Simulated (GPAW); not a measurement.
Records of electronic-structure calculations.

### Dielectric function and optical constants of ZnS

Symmetry: F-43m, No. 216, cubic system. Conventional cell: a = 5.404 Å, b = 5.404 Å, c = 5.404 Å, α = 90.00°, β = 90.00°, γ = 90.00°. Nearest to Zn lie 4 S at 2.34 Å. Nearest to S lie 4 Zn at 2.34 Å. Farther neighbours and most contacts between anions are not listed.

```
Zn S
1.0
     0.00000    2.70200    2.70200
     2.70200    0.00000    2.70200
     2.70200    2.70200    0.00000
Zn S
1 1
Direct
  0.75000 0.75000 0.75000
  0.00000 0.00000 0.00000
```

* method: DFT, PBE, plane-wave PAW (GPAW data sets), scalar-relativistic, RPA, optical limit (and 2 further levels or steps)
* program: GPAW 26.7.0
* settings of one run: response mesh 15×15×15, line width 0.2 eV, local field cutoff 60 eV, cutoff 500 eV, RPA kernel
* cost: 3 runs, 2.1 min in all on 1 thread of Arm Neoverse V2, shared host (the runs of this entry)
* notes: The database entry behind the starting cell differs from later determinations by our own check (about 0.1 % short). In this version of GPAW the matrix elements of the optical limit are incomplete, which can lower ε − 1 by up to a tenth where first-row anions or d states rule, and shift it by more in d metals. Excitons and phonon-assisted transitions are missing; PBE gaps are as a rule too small, which pulls the onset down and ε∞ up. Distinct maxima of Im ε, read by a parabola through the highest points, lie at 4.52 eV (5.5) and 6.16 eV (10).
* electronic dielectric constant ε∞, mean over x, y and z (by symmetry where fewer were run) (RPA): 5.60
* main peak of Im epsilon, first axis: 6.16 eV
* centre of weight of the strongest loss peak in the window, first axis: 18.1 eV

At this level (PBE, RPA) ZnS has ε∞ = 5.60 and n = 2.39 at 1550 nm, and Im ε peaks at 6.2 eV. On the mesh the gap is 2.11 eV and the least direct gap 2.11 eV.

[Machine, clock and banner lines and Python warnings are left out of the logs.]

[Logs are printed without paths, hosts, clocks, repeated set-up lines and the standing remarks that a program may print on its own settings, such as how far it seeks lower states.]

[Hosts, paths, dates, database ids (printed as entryN), source tags and the programs' standing remarks are cut or masked in the printed files.]
